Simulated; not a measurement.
# ScBi (Fm-3m): Grüneisen parameters

Does ScBi (Fm-3m) expand much on heating, by its phonons?

Main program and level: unnamed code; DFT PBEsol, scalar-relativistic, plane waves, PAW; PAW set soft_1.

This is a report of a sequence of runs, with most program output left out.

## 1. The structure

Symmetry: Fm-3m, No. 225, cubic system. The conventional cell has a = 5.941 Å, b = 5.941 Å, c = 5.941 Å, α = 90.00°, β = 90.00°, γ = 90.00°. Sc has 6 Bi at 2.97 Å nearest. Nearest to Bi lie 6 Sc at 2.97 Å. Farther neighbours are not listed.

## 2. Response at finite wavevector

The cell comes from relaxations at this level that are not shown. Stability and thermal properties need the whole zone. Linear response on a 4×4×4 q mesh gives force constants as far as a supercell of that size would.

input.yaml reads:

```yaml
crystal:
  lattice:
    - [0.0, 2.9704017169, 2.9704017169]
    - [2.9704017169, 0.0, 2.9704017169]
    - [2.9704017169, 2.9704017169, 0.0]
  atoms:
    - { symbol: Sc, position: [0.5, 0.5, 0.5] }
    - { symbol: Bi, position: [0.0, 0.0, 0.0] }
kpoints:
  mp_grid: { grid: [12, 12, 12] }
hamiltonian:
  xc: pbesol
  pseudopotentials: { kind: paw, paw: { folder: soft_1 }, xc_functional: pbe }
scf:
  occupations: { method: methfessel_paxton, width: 0.2 }
output:
  eigenvalues: true
phonons:
  method: dfpt
  qmesh: [4, 4, 4]
  temperatures: { t_max: 1000, t_step: 50 }
  qpath:
    path:
      - [[0.0, 0.0, 0.0], [0.5, 0.0, 0.5], [0.625, 0.25, 0.625]]
      - [[0.375, 0.375, 0.75], [0.0, 0.0, 0.0], [0.5, 0.5, 0.5], [0.5, 0.25, 0.75], [0.5, 0.0, 0.5]]
    npoints: 10
```

The run is started by

```
$ dft run input.yaml --threads 4 --pin off --max-ram 10240MiB --backend cpu --events-out ev --progress --plain --runs-dir out
```

Elapsed: 6.3 min, on 4 threads of Arm Neoverse V1, shared host; peak memory 3.6 GiB.

Numbers from this step:

* volume per atom: 26.21 Å³
* gap on the k-mesh: 0 eV
* sum-rule residual before enforcement: 2.78e-5 eV/Å²
* lowest frequency on the path: 0 cm⁻¹
* point group: m-3m
* highest frequency on the path or at a solved wavevector: 223.9 cm⁻¹
* mean frequency: 129.4 cm⁻¹
* Debye temperature (second moment): 266 K
* logarithmic mean frequency: 112.6 cm⁻¹
* highest optical mode at the zone centre (no LO-TO term): 194.9 cm⁻¹
* lowest optical zone-centre mode: 194.9 cm⁻¹
* lowest mode on the q mesh (acoustic modes at Γ apart): 36.44 cm⁻¹
* zero-point energy per atom: 24.07 meV
* heat capacity at 300 K: 24.00 J/(mol atoms K)
* vibrational entropy at 300 K: 40.80 J/(mol atoms K)
* edges of the widest gap between branches, on path and mesh: 105.5, 158.9 cm⁻¹

Frequencies (cm⁻¹) solved at each irreducible wavevector; negative means imaginary. Frequencies by wavevector, by row:

```
q in reciprocal lattice units  star  mode 1  mode 2  mode 3  mode 4  mode 5  mode 6
                        0 0 0     1       0       0       0   194.9   194.9   194.9
                     0 0 0.25     8      57      57    74.8   178.2   178.2   207.8
                     0 0 -0.5     4    89.9    89.9   105.5   158.9   158.9   223.9
                  0 0.25 0.25     6    36.4    36.4    95.1   175.6   195.4   195.4
                  0 0.25 -0.5    24    70.4    76.8    77.8   176.6   181.7   207.6
                 0 0.25 -0.25    12    45.2    90.2   101.2   159.5   196.5   202.8
                  0 -0.5 -0.5     3    45.1    49.9    49.9   187.3   187.3     194
              0.25 -0.5 -0.25     6    50.4    50.4    97.9   187.6   194.8   194.8
```

Symmetry leaves 8 wavevectors to solve. The lowest mode among them, the acoustic zeros apart, lies at q = (0, 0.25, 0.25) and is real, 36.4 cm⁻¹.

## 3. Relaxing at another volume, volume ratio 0.97

The volume is scaled by 0.97 and held; symmetry leaves nothing to relax, so this is a single point. The modes can then be followed against volume.

input.yaml, the sections that differ from step 2:

```yaml
crystal:
  lattice:
    - [0.0, 2.9403956076, 2.9403956076]
    - [2.9403956076, 0.0, 2.9403956076]
    - [2.9403956076, 2.9403956076, 0.0]
  atoms:
    - { symbol: Sc, position: [0.5, 0.5, 0.5] }
    - { symbol: Bi, position: [0.0, 0.0, 0.0] }
output:
  forces: true
  stress: true
  eigenvalues: true
# kpoints, hamiltonian, scf: as in step 2
# phonons: removed
```

Elapsed: 1.2 s, on 4 threads; peak memory 0.38 GiB.

Numbers from this step:

* pressure: 2.083 GPa
* volume per atom: 25.42 Å³

The run ends at a pressure of 2.08 GPa.

## 4. Phonons at the other volume, volume ratio 0.97

The phonons are repeated at this volume on the same k and q meshes.

Edit input.yaml of step 3 so:

```diff
@@ -16,4 +16,11 @@
 output:
-  forces: true
-  stress: true
   eigenvalues: true
+phonons:
+  method: dfpt
+  qmesh: [4, 4, 4]
+  temperatures: { t_max: 1000, t_step: 50 }
+  qpath:
+    path:
+      - [[0.0, 0.0, 0.0], [0.5, 0.0, 0.5], [0.625, 0.25, 0.625]]
+      - [[0.375, 0.375, 0.75], [0.0, 0.0, 0.0], [0.5, 0.5, 0.5], [0.5, 0.25, 0.75], [0.5, 0.0, 0.5]]
+    npoints: 10
```

Elapsed: 6.2 min, on 4 threads; peak memory 3.5 GiB.

Numbers from this step:

```
sum-rule residual before enforcement                       : 1.50e-5 eV/Å²
highest frequency on the path or at a solved wavevector    : 233.2 cm⁻¹
mean frequency                                             : 136.4 cm⁻¹
Debye temperature (second moment)                          : 281 K
logarithmic mean frequency                                 : 117.8 cm⁻¹
highest optical mode at the zone centre (no LO-TO term)    : 206.6 cm⁻¹
lowest optical zone-centre mode                            : 206.6 cm⁻¹
lowest mode on the q mesh (acoustic modes at Γ apart)      : 36.54 cm⁻¹
zero-point energy per atom                                 : 25.38 meV
heat capacity at 300 K                                     : 23.89 J/(mol atoms K)
vibrational entropy at 300 K                               : 39.71 J/(mol atoms K)
edges of the widest gap between branches, on path and mesh : 110, 170.4 cm⁻¹
```

Frequencies (cm⁻¹) solved at each irreducible wavevector; negative means imaginary. Frequencies by wavevector, by row:

```
q in reciprocal lattice units  star  mode 1  mode 2  mode 3  mode 4  mode 5  mode 6
                        0 0 0     1       0       0       0   206.6   206.6   206.6
                     0 0 0.25     8    60.3    60.3    77.9   189.7   189.7   216.5
                     0 0 -0.5     4    94.5    94.5     110   170.4   170.4   233.2
                  0 0.25 0.25     6    36.5    36.5    99.6   186.1   207.1   207.1
                  0 0.25 -0.5    24    73.3    79.2    80.4   188.6   194.2   218.6
                 0 0.25 -0.25    12    44.9    94.9   105.7   171.2   208.6   212.8
                  0 -0.5 -0.5     3    43.2    50.5    50.5   199.5   199.5   207.3
              0.25 -0.5 -0.25     6    50.1    50.1   102.4   198.6   207.5   207.5
```

The highest optical mode at the zone centre (no LO-TO term) is 206.6 cm⁻¹, +11.7 cm⁻¹ against the base run.

## 5. Relaxing at another volume, volume ratio 1.03

The volume is scaled by 1.03 and held; symmetry leaves nothing to relax, so this is a single point. The modes can then be followed against volume.

input.yaml, the sections that differ from step 4:

```yaml
crystal:
  lattice:
    - [0.0, 2.9998135477, 2.9998135477]
    - [2.9998135477, 0.0, 2.9998135477]
    - [2.9998135477, 2.9998135477, 0.0]
  atoms:
    - { symbol: Sc, position: [0.5, 0.5, 0.5] }
    - { symbol: Bi, position: [0.0, 0.0, 0.0] }
output:
  forces: true
  stress: true
  eigenvalues: true
  write_density: true
  write_potential: true
  elf: true
  volumetric_format: npy
# kpoints, hamiltonian, scf: as in step 4
# phonons: removed
```

Elapsed: 1.5 s, on 4 threads; peak memory 0.39 GiB; 5.1 s of CPU time.

Numbers from this step:

| Quantity | Value |
| --- | --- |
| pressure | -1.799 GPa |
| volume per atom | 26.99 Å³ |

The run ends at a pressure of -1.80 GPa.

## 6. Phonons at the other volume, volume ratio 1.03

input.yaml, the sections that differ from step 5:

```yaml
output:
  eigenvalues: true
phonons:
  method: dfpt
  qmesh: [4, 4, 4]
  temperatures: { t_max: 1000, t_step: 50 }
  qpath:
    path:
      - [[0.0, 0.0, 0.0], [0.5, 0.0, 0.5], [0.625, 0.25, 0.625]]
      - [[0.375, 0.375, 0.75], [0.0, 0.0, 0.0], [0.5, 0.5, 0.5], [0.5, 0.25, 0.75], [0.5, 0.0, 0.5]]
    npoints: 10
# crystal, kpoints, hamiltonian, scf: as in step 5
```

Run time: 5.9 min. Hardware: 4 threads; peak memory 3.7 GiB; 23 min of CPU time.

Numbers from this step:

* sum-rule residual before enforcement: 4.44e-5 eV/Å²
* highest frequency on the path or at a solved wavevector: 215.2 cm⁻¹
* mean frequency: 122.7 cm⁻¹
* Debye temperature (second moment): 251 K
* logarithmic mean frequency: 107.5 cm⁻¹
* highest optical mode at the zone centre (no LO-TO term): 183.6 cm⁻¹
* lowest optical zone-centre mode: 183.6 cm⁻¹
* lowest mode on the q mesh (acoustic modes at Γ apart): 36.31 cm⁻¹
* zero-point energy per atom: 22.83 meV
* heat capacity at 300 K: 24.09 J/(mol atoms K)
* vibrational entropy at 300 K: 41.89 J/(mol atoms K)
* edges of the widest gap between branches, on path and mesh: 101.3, 147.9 cm⁻¹

Frequencies (cm⁻¹) solved at each irreducible wavevector; negative means imaginary. Frequencies by wavevector, by row:

```
q in reciprocal lattice units  star  mode 1  mode 2  mode 3  mode 4  mode 5  mode 6
                        0 0 0     1       0       0       0   183.6   183.6   183.6
                     0 0 0.25     8    53.9    53.9    71.9   167.3   167.3   199.6
                     0 0 -0.5     4    85.5    85.5   101.3   147.9   147.9   215.2
                  0 0.25 0.25     6    36.3    36.3    90.7   165.7   184.1   184.1
                  0 0.25 -0.5    24    67.7    74.4    75.4   165.1   169.8   197.1
                 0 0.25 -0.25    12    45.5    85.6      97   148.4   184.8   193.4
                  0 -0.5 -0.5     3    46.6    49.3    49.3   175.5   175.5   181.2
              0.25 -0.5 -0.25     6    50.6    50.6    93.6   177.1   182.5   182.5
```

The highest optical mode at the zone centre (no LO-TO term) is 183.6 cm⁻¹, -11.3 cm⁻¹ against the base run.

## 7. Grüneisen parameters

The Grüneisen parameter of a mode is minus the logarithmic change of its frequency with volume, −d ln ω / d ln V; weighted by heat capacity it gives the expansion.

Numbers from this step:

```
bulk modulus : 64.7 GPa
```

Phonon branches along the path, in cm⁻¹:

```
    point  branch 1  branch 2  branch 3  branch 4  branch 5  branch 6
        Γ         0         0         0       195       195       195
  halfway        36        36        95       176       195       195
        X        45        50        50       187       187       194
  halfway        47        58        60       184       193       194
        U        49        74        80       175       195       202
jump to K        49        74        80       175       195       202
  halfway        40        76        90       166       196       200
        Γ         0         0         0       195       195       195
  halfway        57        57        75       178       178       208
        L        90        90       106       159       159       224
  halfway        75        76        97       168       182       212
        W        50        50        98       188       195       195
  halfway        48        50        77       188       191       194
        X        45        50        50       187       187       194
```

The same for volume x 0.97:

```
point  branch 1  branch 2  branch 3  branch 4  branch 5  branch 6
    Γ         0         0         0       207       207       207
    X        43        50        50       200       200       207
    U        48        77        83       187       208       213
    K        48        77        83       187       208       213
    Γ         0         0         0       207       207       207
    L        94        94       110       170       170       233
    W        50        50       102       199       208       208
    X        43        50        50       200       200       207
```

The same for volume x 1.03:

```
point  branch 1  branch 2  branch 3  branch 4  branch 5  branch 6
    Γ         0         0         0       184       184       184
    X        47        49        49       176       176       181
    U        50        71        78       163       182       191
    K        50        71        78       163       182       191
    Γ         0         0         0       184       184       184
    L        86        86       101       148       148       215
    W        51        51        94       177       182       182
    X        47        49        49       176       176       181
```

Mode Grueneisen parameter -dln(w)/dln(V), modes matched by rank; at Γ the acoustic branches take the value of a neighbouring point of the path. The mode Grüneisen parameters at the labelled points ():

| point | branch 1 | branch 2 | branch 3 | branch 4 | branch 5 | branch 6 |
| --- | --- | --- | --- | --- | --- | --- |
| Γ | -0.17 | -0.17 | 2.06 | 1.97 | 1.97 | 1.97 |
| halfway | 0.09 | 0.09 | 1.56 | 1.93 | 1.96 | 1.96 |
| X | -1.26 | 0.40 | 0.40 | 2.14 | 2.14 | 2.25 |
| halfway | -0.97 | 0.81 | 0.72 | 2.17 | 2.02 | 2.23 |
| U | -0.55 | 1.29 | 1.10 | 2.25 | 2.20 | 1.84 |
| jump to K | -0.55 | 1.29 | 1.10 | 2.25 | 2.20 | 1.84 |
| halfway | -0.21 | 2.00 | 1.55 | 2.27 | 1.93 | 1.48 |
| Γ | -0.16 | 2.29 | 1.50 | 1.97 | 1.97 | 1.97 |
| halfway | 1.90 | 1.90 | 1.34 | 2.09 | 2.09 | 1.35 |
| L | 1.67 | 1.67 | 1.37 | 2.36 | 2.36 | 1.34 |
| halfway | 1.11 | 1.15 | 1.51 | 2.30 | 2.20 | 1.64 |
| W | -0.20 | -0.20 | 1.50 | 1.91 | 2.14 | 2.14 |
| halfway | -0.77 | 0.13 | 1.26 | 2.02 | 2.12 | 2.22 |
| X | -1.26 | 0.40 | 0.40 | 2.14 | 2.14 | 2.25 |

(dS/dlnV)/C_V. Table of thermodynamic Grueneisen parameter by temperature:

```csv
temperature (K),thermodynamic Grueneisen parameter
50,1.15
100,1.41
150,1.47
200,1.50
250,1.51
300,1.51
350,1.52
400,1.52
450,1.52
500,1.52
550,1.52
600,1.52
650,1.52
700,1.52
750,1.52
800,1.52
850,1.53
900,1.53
950,1.53
1000,1.53
```

Gamma C_V/(B V) at the static volume. Volume expansion against temperature:

| temperature (K) | volume expansion (1e-6/K) |
| --- | --- |
| 50 | 11.9 |
| 100 | 25.4 |
| 150 | 31.1 |
| 200 | 33.6 |
| 250 | 34.9 |
| 300 | 35.6 |
| 350 | 36.0 |
| 400 | 36.3 |
| 450 | 36.5 |
| 500 | 36.7 |
| 550 | 36.8 |
| 600 | 36.9 |
| 650 | 36.9 |
| 700 | 37.0 |
| 750 | 37.0 |
| 800 | 37.0 |
| 850 | 37.1 |
| 900 | 37.1 |
| 950 | 37.1 |
| 1000 | 37.1 |

## 8. Results

| Quantity | Value |
| --- | --- |
| bulk modulus | 64.7 GPa |
| thermodynamic Grüneisen parameter at 300 K | 1.514 |
| volume expansion at 300 K, estimated | 35.57 × 10⁻⁶ K⁻¹ |

In words: By this estimate the volume grows by 35.6 × 10⁻⁶ per kelvin at 300 K. The highest optical mode at Γ goes from 207 to 184 cm⁻¹ as the cell grows, a Grüneisen parameter of 1.96. Mode parameters on the path run from -1.3 to 2.4, with a median of 1.8. Modes with negative values stiffen as the cell grows and pull against the expansion. Branches are matched by rank, so values near crossings are rough. The expansion is the Grüneisen estimate at the static volume, with the static bulk modulus. With no gap, or one that is small against the smearing, the frequencies hang on the k mesh and the smearing, most of all near Kohn anomalies. Spin-orbit coupling is left out, which can matter for the heavy elements here. The PAW files were made for PBE and serve the other functionals too.

[Logs are printed without paths, hosts, clocks, repeated set-up lines and the standing remarks that a program may print on its own settings, such as how far it seeks lower states.]

[Hosts, paths, dates, database ids (printed as entryN), source tags and the programs' standing remarks are cut or masked in the printed files.]
